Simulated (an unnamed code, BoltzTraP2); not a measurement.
# Strain and the band edges of RbLuSe2

Aim: how do the band edges of RbLuSe2 move and split under small strains? The cell was relaxed beforehand at this level; its volume lies 2.1 % under that of the starting entry.

Method: DFT PBEsol, scalar-relativistic, plane waves, PAW, in the unnamed code.

## 1. Starting point

It takes space group R-3m (No. 166, trigonal). Conventional cell: a = 4.092 Å, b = 4.092 Å, c = 23.535 Å, α = 90.00°, β = 90.00°, γ = 120.00°. Rb has 6 Se at 3.37 Å nearest. Lu has 6 Se at 2.81 Å nearest. Nearest to Se lie 3 Lu at 2.81 Å and 3 Rb at 3.37 Å. Farther neighbours and most contacts between anions are not listed.

## 2. Tight relaxation

The runs that follow take small differences, which need a base closer to rest than an ordinary relaxation gives.

Contents of input.yaml:

```yaml
crystal:
  lattice:
    - [2.0460003105, 1.18125883, 7.8448773578]
    - [-2.0460003105, 1.18125883, 7.8448773578]
    - [0.0, -2.3625176601, 7.8448773578]
  atoms:
    - { symbol: Rb, position: [1.0, 0.0, 0.0] }
    - { symbol: Lu, position: [0.5, 0.5, 0.5] }
    - { symbol: Se, position: [0.2314318572, 0.2314318572, 0.2314318572] }
    - { symbol: Se, position: [0.7685681428, 0.7685681428, 0.7685681428] }
kpoints:
  mp_grid: { grid: [9, 9, 9] }
hamiltonian:
  xc: pbesol
scf:
  occupations: { method: fixed }
output:
  forces: true
  stress: true
  eigenvalues: true
relax:
  adjacent_minimum: "off"
  f_tol: 0.001
  max_steps: 60
  cell: { stress_tol: 0.01 }
```

Launch:

```
dft run input.yaml --threads 2 --pin off --max-ram 5120MiB --backend cpu --events-out ev --progress --plain --runs-dir out
```

Numbers of over 12 decimals in the logs are rounded to 6 here.

Log:

```text
[...]
cell:  # Å, volume = 113.7706 Å³
    - [2.045901, 1.181202, 7.846396]
    - [-2.045901, 1.181202, 7.846396]
    - [0, -2.362403, 7.846396]
  atoms:
    - { symbol: Rb, position: [1.0, 0.0, 0.0] }
    - { symbol: Lu, position: [0.500000, 0.500000, 0.500000] }
    - { symbol: Se, position: [0.231432, 0.231432, 0.231432] }
    - { symbol: Se, position: [0.768568, 0.768568, 0.768568] }
[key lines of the parts left out:]
SCF converged after 8 iterations
Free energy (F): -28683.634750 eV
Fermi energy:    8.160536 eV
P = ⅓ Tr σ = -0.0010 GPa (-0.010 kbar)
```

Elapsed: 23 s, on 2 threads of Intel Xeon 6975P-C (Granite Rapids), shared host; peak memory 0.68 GiB.

Little changed from the start: no atom moved by 0.005 Å and no cell edge by 0.1 %.

Numbers from this step:

| Property | Result |
| --- | --- |
| free energy | -28683.6348 eV |
| pressure | -0.001036 GPa |
| energy per atom | -7170.9087 eV |
| volume per atom | 28.44 Å³ |
| VBM k | 0, 0, 0 |
| CBM k | 0.1111, -0.4444, -0.4444 |
| gap on the ground-state mesh | 1.787 eV |
| direct gap on the ground-state mesh | 2.533 eV |

## 3. Effective masses

The curvature is taken from levels at small steps around each extremum, in 13 directions and at two step lengths.

Contents of input.yaml:

```yaml
crystal:
  lattice:
    - [2.0459011606, 1.1812015858, 7.8463961789]
    - [-2.0459011606, 1.1812015858, 7.8463961789]
    - [0.0, -2.3624031717, 7.8463961789]
  atoms:
    - { symbol: Rb, position: [1.0, 0.0, 0.0] }
    - { symbol: Lu, position: [0.5, 0.5, 0.5] }
    - { symbol: Se, position: [0.2314318767, 0.2314318767, 0.2314318767] }
    - { symbol: Se, position: [0.7685681233, 0.7685681233, 0.7685681233] }
kpoints:
  mp_grid: { grid: [9, 9, 9] }
hamiltonian:
  xc: pbesol
scf:
  occupations: { method: gaussian, width: 0.01 }
  n_extra_bands: 10
output:
  eigenvalues: true
  eigenstates:
    kpoints:
      - [0.0, -0.5, -0.5]
      - [0.002604922, -0.502604922, -0.5]
      - [0.001503953, -0.498496047, -0.503007905]
      - [0.009990342, -0.490009658, -0.490009658]
      - [0.002905413, -0.500778503, -0.50212691]
      - [0.000778503, -0.502905413, -0.49787309]
      - [0.008906197, -0.49477772, -0.492935761]
      - [-0.00522228, -0.508906197, -0.507064239]
      [... 151 more points cut here ...]
checkpoint:
  read: start.run
  write: ck
  compress: false
  write_wavefunctions: false
  write_every: 100000
```

Log:

```text
Warning: checkpoint.read: basis.xc_grid differs: saved 2, current 1 (points along each axis for each point of the dense box; where the key is left out runs that use forces, runs that use the stress, dielectric runs by a finite field, finite-displacement phonons, runs of phonons.displacement_patterns under a GGA or a meta-GGA, phonons by method: dfpt, dielectric runs by the response, runs on support functions, runs on [...]
[...]
--- Band table (eV; the first three rows and the last of 85) ---
  k-point 0: bands = [... 29 lower, 6.4201, 7.7753, 8.1605, 8.1605, 10.6933, 11.1741, 11.3299, 11.3299, ... 6 higher]
  k-point 1: bands = [... 29 lower, 6.4570, 7.4491, 7.7931, 7.9681, 11.0051, 11.1322, 11.6069, 11.8148, ... 6 higher]
  k-point 2: bands = [... 29 lower, 6.4214, 6.5413, 7.5868, 7.6611, 10.7841, 11.6138, 12.1613, 12.5219, ... 6 higher]
  k-point 84: bands = [... 29 lower, 6.4921, 7.2461, 7.5295, 7.8923, 11.0310, 11.6292, 11.7001, 12.2287, ... 6 higher]
[key lines of the parts left out:]
SCF converged after 2 iterations
Free energy (F): -28683.634758 eV
Fermi energy:    9.053767 eV
```

Run time: 14 s. Hardware: 2 threads; peak memory 0.68 GiB.

This step gave:

| Item | Value |
| --- | --- |
| gap | 1.759 eV |
| least direct gap at the extrema | 2.533 eV |

Principal masses from central differences at 0.008 and 0.03 1/Å; none where several bands meet, where no mass tensor could be fitted or where the gap at the point is too small for a parabola. Band extrema:

| band | point | k1 | k2 | k3 | valleys in the zone | degeneracy | E - E_VBM (eV) | direct gap there (eV) | m1 (m_e) | m2 (m_e) | m3 (m_e) | DOS mass of one valley (m_e) | conductivity mass (m_e) | non-parabolicity (1/eV) |
| --- | --- | --- | --- | --- | --- | --- | --- | --- | --- | --- | --- | --- | --- | --- |
| conduction | F | 0 | -0.5 | -0.5 | 3 | 1 | 1.759 | 2.701 | 0.251 | 0.477 | 1.8 | 0.6 | 0.453 | - |
| conduction | Γ | 0 | 0 | 0 | 1 | 1 | 2.533 | 2.533 | 0.188 | 0.314 | 0.314 | 0.264 | 0.257 | - |
| valence | Γ | 0 | 0 | 0 | 1 | 2 | 0 | 2.533 | - | - | - | - | - | - |

The refined gap is 1.759 eV, 28 meV under the value on the ground-state mesh, which misses an extremum. Spin–orbit coupling is left out, and with these heavy atoms it can move the edges and change the masses.

## 4. Strained cell: uniform, +0.5 %

Uniform scaling of the cell gives the volume potentials and the stiffness against it.

The cell differs from the one that the last finished run ended in (a 8.194 → 8.235 Å, b 8.194 → 8.235 Å, c 8.194 → 8.235 Å).

Contents of input.yaml:

```yaml
crystal:
  lattice:
    - [2.0561306665, 1.1871075937, 7.8856281598]
    - [-2.0561306665, 1.1871075937, 7.8856281598]
    - [0.0, -2.3742151875, 7.8856281598]
  atoms:
    - { symbol: Rb, position: [1.0, 0.0, 0.0] }
    - { symbol: Lu, position: [0.5, 0.5, 0.5] }
    - { symbol: Se, position: [0.2314318767, 0.2314318767, 0.2314318767] }
    - { symbol: Se, position: [0.7685681233, 0.7685681233, 0.7685681233] }
kpoints:
  mp_grid: { grid: [6, 6, 6] }
hamiltonian:
  xc: pbesol
scf:
  occupations: { method: gaussian, width: 0.01 }
  n_extra_bands: 8
output:
  forces: true
  stress: true
  eigenvalues: true
  eigenstates:
    kpoints: [[0.0, 0.5, 0.5], [0.5, 0.0, 0.5], [0.5, 0.5, 0.0], [0.0, 0.0, 0.0]]
  write_potential: true
  volumetric_format: npy
relax:
  adjacent_minimum: "off"
  f_tol: 0.002
  max_steps: 30
```

Log:

```text
[...]
--- Relaxed structure (4 steps of the walk, 4 accepted, 0 SCFs on fresh bases) ---
  F+E_penalty+E_count = -28683.62829263 eV   max|allowed force component| = 9.187e-6 eV/Å
  atoms:
    - { symbol: Rb, position: [1.0, 0.0, 0.0] }
    - { symbol: Lu, position: [0.500000, 0.500000, 0.5] }
    - { symbol: Se, position: [0.231030, 0.231030, 0.231030] }
    - { symbol: Se, position: [0.768970, 0.768970, 0.768970] }
[key lines of the parts left out:]
SCF converged after 4 iterations
Free energy (F): -28683.628293 eV
Fermi energy:    8.872935 eV
P = ⅓ Tr σ = -0.5729 GPa (-5.729 kbar)
```

Elapsed: 13 s, on 2 threads; peak memory 0.55 GiB.

Relaxation path:

| step | energy less that of the first step (eV) | largest force component (eV/Å) |
| --- | --- | --- |
| 1 | 0.0000 | 0.0747 |
| 2 | 0.0000 | 0.0729 |
| 3 | -0.0007 | 0.0004 |
| 4 | -0.0007 | 0.0000 |

Forces are held to the 12 operations that the run works with; a distortion that breaks them can't arise in this run.

The relaxed structure:

```
Rb Lu Se
1.0
     2.05613    1.18711    7.88563
    -2.05613    1.18711    7.88563
     0.00000   -2.37422    7.88563
Rb Lu Se
1 1 2
Direct
  0.00000 0.00000 0.00000
  0.50000 0.50000 0.50000
  0.23103 0.23103 0.23103
  0.76897 0.76897 0.76897
```

From the run's Fermi level; bands 1 to 33 are filled. Levels at the listed points:

| k1 | k2 | k3 | band 31 (eV) | band 32 (eV) | band 33 (eV) | band 34 (eV) | band 35 (eV) | band 36 (eV) |
| --- | --- | --- | --- | --- | --- | --- | --- | --- |
| 0 | 0.5 | 0.5 | -2.496 | -1.897 | -1.841 | 0.9002 | 2.992 | 3.938 |
| 0.5 | 0 | 0.5 | -2.496 | -1.897 | -1.841 | 0.9002 | 2.992 | 3.938 |
| 0.5 | 0.5 | 0 | -2.496 | -1.897 | -1.841 | 0.9002 | 2.992 | 3.938 |
| 0 | 0 | 0 | -1.277 | -0.9002 | -0.9002 | 1.591 | 2.107 | 2.274 |

The pressure is -0.57 GPa.

## 5. Strained cell: uniform, -0.5 %

The same strain reversed: the difference of the two runs gives the linear term.

The cell differs from the one that the last finished run ended in (a 8.235 → 8.153 Å, b 8.235 → 8.153 Å, c 8.235 → 8.153 Å).

input.yaml, as its differences from that of step 4:

```diff
@@ -2,5 +2,5 @@
   lattice:
-    - [2.0561306665, 1.1871075937, 7.8856281598]
-    - [-2.0561306665, 1.1871075937, 7.8856281598]
-    - [0.0, -2.3742151875, 7.8856281598]
+    - [2.0356716548, 1.1752955779, 7.807164198]
+    - [-2.0356716548, 1.1752955779, 7.807164198]
+    - [0.0, -2.3505911558, 7.807164198]
   atoms:
```

Log:

```text
[...]
Crystal: 4 atoms, lattice volume = 112.073 Å³
Basis set: ecut = 420 eV, 2193 PW (Γ), FFT grids on a1−a2, a2, −a2+a3, exchange–correlation on 60×120×60 points (8 copies of the dense FFT grid, shifted against one another)
Bands: 41, of which v1, the nominal top of the filled ones, is band 33 counted from 1 (32 counted from 0)
Symmetry: 12 space group operations
[...]
--- Relaxed structure (4 steps of the walk, 3 accepted, 0 SCFs on fresh bases) ---
  F+E_penalty+E_count = -28683.62780472 eV   max|allowed force component| = 1.294e-4 eV/Å
  atoms:
    - { symbol: Rb, position: [1.0, 0.0, -5.551115123125783e-17] }
    - { symbol: Lu, position: [0.5, 0.5, 0.500000] }
    - { symbol: Se, position: [0.231815, 0.231815, 0.231815] }
    - { symbol: Se, position: [0.768185, 0.768185, 0.768185] }
[key lines of the parts left out:]
SCF converged after 4 iterations
Free energy (F): -28683.627805 eV
Fermi energy:    9.211908 eV
P = ⅓ Tr σ = 0.6525 GPa (6.525 kbar)
```

Run time: 12 s. Hardware: 2 threads; peak memory 0.55 GiB.

Step by step:

| step | energy less that of the first step (eV) | largest force component (eV/Å) |
| --- | --- | --- |
| 1 | 0.0000 | 0.0752 |
| 2 | 0.0001 | 0.0812 |
| 3 | -0.0007 | 0.0001 |
| 4 | -0.0007 | 0.0001 |

Relaxation step 2 was tried and not accepted.

Forces are held to the 12 operations that the run works with; a distortion that breaks them can't arise in this run.

Final coordinates:

```xyz
4
Lattice="2.0357 1.1753 7.8072 -2.0357 1.1753 7.8072 0.0000 -2.3506 7.8072" Properties=species:S:1:pos:R:3 pbc="T T T"
Rb    2.0357    1.1753    7.8072
Lu    0.0000    0.0000   11.7107
Se    0.0000    0.0000    5.4295
Se    0.0000    0.0000   17.9920
```

From the run's Fermi level; bands 1 to 33 are filled. Levels at the listed points:

| k1 | k2 | k3 | band 31 (eV) | band 32 (eV) | band 33 (eV) | band 34 (eV) | band 35 (eV) | band 36 (eV) |
| --- | --- | --- | --- | --- | --- | --- | --- | --- |
| 0 | 0.5 | 0.5 | -2.519 | -1.89 | -1.802 | 0.8558 | 3.118 | 4.032 |
| 0.5 | 0 | 0.5 | -2.519 | -1.89 | -1.802 | 0.8558 | 3.118 | 4.032 |
| 0.5 | 0.5 | 0 | -2.519 | -1.89 | -1.802 | 0.8558 | 3.118 | 4.032 |
| 0 | 0 | 0 | -1.249 | -0.8558 | -0.8558 | 1.711 | 2.165 | 2.304 |

The pressure is 0.65 GPa.

## 6. Strained cell: along x, +0.5 %

A stretch along x gives the potentials and stresses for that axis.

The cell differs from the one that the last finished run ended in (a 8.153 → 8.197 Å, b 8.153 → 8.197 Å, c 8.153 → 8.194 Å).

input.yaml, as its differences from that of step 5:

```diff
@@ -2,5 +2,5 @@
   lattice:
-    - [2.0356716548, 1.1752955779, 7.807164198]
-    - [-2.0356716548, 1.1752955779, 7.807164198]
-    - [0.0, -2.3505911558, 7.807164198]
+    - [2.0561306665, 1.1812015858, 7.8463961789]
+    - [-2.0561306665, 1.1812015858, 7.8463961789]
+    - [0.0, -2.3624031717, 7.8463961789]
   atoms:
```

Log:

```text
[...]
Crystal: 4 atoms, lattice volume = 114.339 Å³
Basis set: ecut = 420 eV, 2241 PW (Γ), FFT grids on a1−a2, a2, −a2+a3, exchange–correlation on 60×120×60 points (8 copies of the dense FFT grid, shifted against one another)
Bands: 41, of which v1, the nominal top of the filled ones, is band 33 counted from 1 (32 counted from 0)
Symmetry: 4 space group operations
[...]
--- Relaxed structure (4 steps of the walk, 4 accepted, 0 SCFs on fresh bases) ---
  F+E_penalty+E_count = -28683.63072595 eV   max|allowed force component| = 6.625e-4 eV/Å
  atoms:
    - { symbol: Rb, position: [1.000000, 0.0, -5.551115123125783e-17] }
    - { symbol: Lu, position: [0.500000, 0.500000, 0.500000] }
    - { symbol: Se, position: [0.231114, 0.231114, 0.231685] }
    - { symbol: Se, position: [0.768886, 0.768886, 0.768315] }
[key lines of the parts left out:]
SCF converged after 4 iterations
Free energy (F): -28683.630726 eV
Fermi energy:    8.984433 eV
P = ⅓ Tr σ = -0.1837 GPa (-1.837 kbar)
```

Wall time 26 s (2 threads); peak memory 0.61 GiB.

Hardly anything moved in the relaxation; the energy changed by under 0.2 meV an atom.

From the run's Fermi level; bands 1 to 33 are filled. Levels at the listed points:

| k1 | k2 | k3 | band 31 (eV) | band 32 (eV) | band 33 (eV) | band 34 (eV) | band 35 (eV) | band 36 (eV) |
| --- | --- | --- | --- | --- | --- | --- | --- | --- |
| 0 | 0.5 | 0.5 | -2.5 | -1.895 | -1.826 | 0.8862 | 3.028 | 3.964 |
| 0.5 | 0 | 0.5 | -2.5 | -1.895 | -1.826 | 0.8862 | 3.028 | 3.964 |
| 0.5 | 0.5 | 0 | -2.526 | -1.887 | -1.857 | 0.8821 | 3.03 | 3.962 |
| 0 | 0 | 0 | -1.264 | -0.9046 | -0.8821 | 1.644 | 2.117 | 2.259 |

## 7. Strained cell: along x, -0.5 %

The same strain reversed: the difference of the two runs gives the linear term.

The cell differs from the one that the last finished run ended in (γ 29.1 → 28.8°; other edges change by under 0.2 %).

input.yaml, as its differences from that of step 6:

```diff
@@ -2,4 +2,4 @@
   lattice:
-    - [2.0561306665, 1.1812015858, 7.8463961789]
-    - [-2.0561306665, 1.1812015858, 7.8463961789]
+    - [2.0356716548, 1.1812015858, 7.8463961789]
+    - [-2.0356716548, 1.1812015858, 7.8463961789]
     - [0.0, -2.3624031717, 7.8463961789]
```

Log:

```text
[...]
Crystal: 4 atoms, lattice volume = 113.202 Å³
Basis set: ecut = 420 eV, 2233 PW (Γ), FFT grids on a1−a2, a2, −a2+a3, exchange–correlation on 60×120×60 points (8 copies of the dense FFT grid, shifted against one another)
Bands: 41, of which v1, the nominal top of the filled ones, is band 33 counted from 1 (32 counted from 0)
Symmetry: 4 space group operations
[...]
--- Relaxed structure (4 steps of the walk, 4 accepted, 0 SCFs on fresh bases) ---
  F+E_penalty+E_count = -28683.63049880 eV   max|allowed force component| = 6.504e-4 eV/Å
  atoms:
    - { symbol: Rb, position: [1.0, 0.0, -5.551115123125783e-17] }
    - { symbol: Lu, position: [0.500000, 0.500000, 0.500000] }
    - { symbol: Se, position: [0.231743, 0.231743, 0.231153] }
    - { symbol: Se, position: [0.768257, 0.768257, 0.768847] }
[key lines of the parts left out:]
SCF converged after 4 iterations
Free energy (F): -28683.630499 eV
Fermi energy:    9.106963 eV
P = ⅓ Tr σ = 0.2241 GPa (2.241 kbar)
```

Elapsed: 24 s, on 2 threads; peak memory 0.63 GiB.

Hardly anything moved in the relaxation; the energy changed by under 0.2 meV an atom.

From the run's Fermi level; bands 1 to 33 are filled. Levels at the listed points:

| k1 | k2 | k3 | band 31 (eV) | band 32 (eV) | band 33 (eV) | band 34 (eV) | band 35 (eV) | band 36 (eV) |
| --- | --- | --- | --- | --- | --- | --- | --- | --- |
| 0 | 0.5 | 0.5 | -2.524 | -1.903 | -1.826 | 0.8611 | 3.07 | 3.989 |
| 0.5 | 0 | 0.5 | -2.524 | -1.903 | -1.826 | 0.8611 | 3.07 | 3.989 |
| 0.5 | 0.5 | 0 | -2.498 | -1.911 | -1.795 | 0.8648 | 3.069 | 3.999 |
| 0 | 0 | 0 | -1.273 | -0.8842 | -0.861 | 1.65 | 2.14 | 2.274 |

## 8. Strained cell: along z, +0.5 %

A stretch along z gives the potentials and stresses for that axis.

The cell differs from the one that the last finished run ended in (a 8.192 → 8.232 Å, b 8.192 → 8.232 Å, c 8.194 → 8.232 Å).

input.yaml, as its differences from that of step 7:

```diff
@@ -2,5 +2,5 @@
   lattice:
-    - [2.0356716548, 1.1812015858, 7.8463961789]
-    - [-2.0356716548, 1.1812015858, 7.8463961789]
-    - [0.0, -2.3624031717, 7.8463961789]
+    - [2.0459011606, 1.1812015858, 7.8856281598]
+    - [-2.0459011606, 1.1812015858, 7.8856281598]
+    - [0.0, -2.3624031717, 7.8856281598]
   atoms:
```

Log:

```text
[...]
Crystal: 4 atoms, lattice volume = 114.339 Å³
Basis set: ecut = 420 eV, 2241 PW (Γ), FFT grids on a1−a2, a2, −a2+a3, exchange–correlation on 60×120×60 points (8 copies of the dense FFT grid, shifted against one another)
Bands: 41, of which v1, the nominal top of the filled ones, is band 33 counted from 1 (32 counted from 0)
Symmetry: 12 space group operations
[...]
--- Relaxed structure (4 steps of the walk, 3 accepted, 0 SCFs on fresh bases) ---
  F+E_penalty+E_count = -28683.63061766 eV   max|allowed force component| = 3.443e-6 eV/Å
  atoms:
    - { symbol: Rb, position: [1.0, 0.0, -5.551115123125783e-17] }
    - { symbol: Lu, position: [0.5, 0.5, 0.5] }
    - { symbol: Se, position: [0.231272, 0.231272, 0.231272] }
    - { symbol: Se, position: [0.768728, 0.768728, 0.768728] }
[key lines of the parts left out:]
SCF converged after 4 iterations
Free energy (F): -28683.630618 eV
Fermi energy:    8.993155 eV
P = ⅓ Tr σ = -0.1828 GPa (-1.828 kbar)
```

The job ended after 12 s (2 threads; peak memory 0.55 GiB).

[end of part 1 of 2]

[Launcher and loader lines and one remark on files are left out of these logs.]

[Logs are printed without paths, hosts, clocks, repeated set-up lines and the standing remarks that a program may print on its own settings, such as how far it seeks lower states.]

[Hosts, paths, dates, database ids (printed as entryN), source tags and the programs' standing remarks are cut or masked in the printed files.]
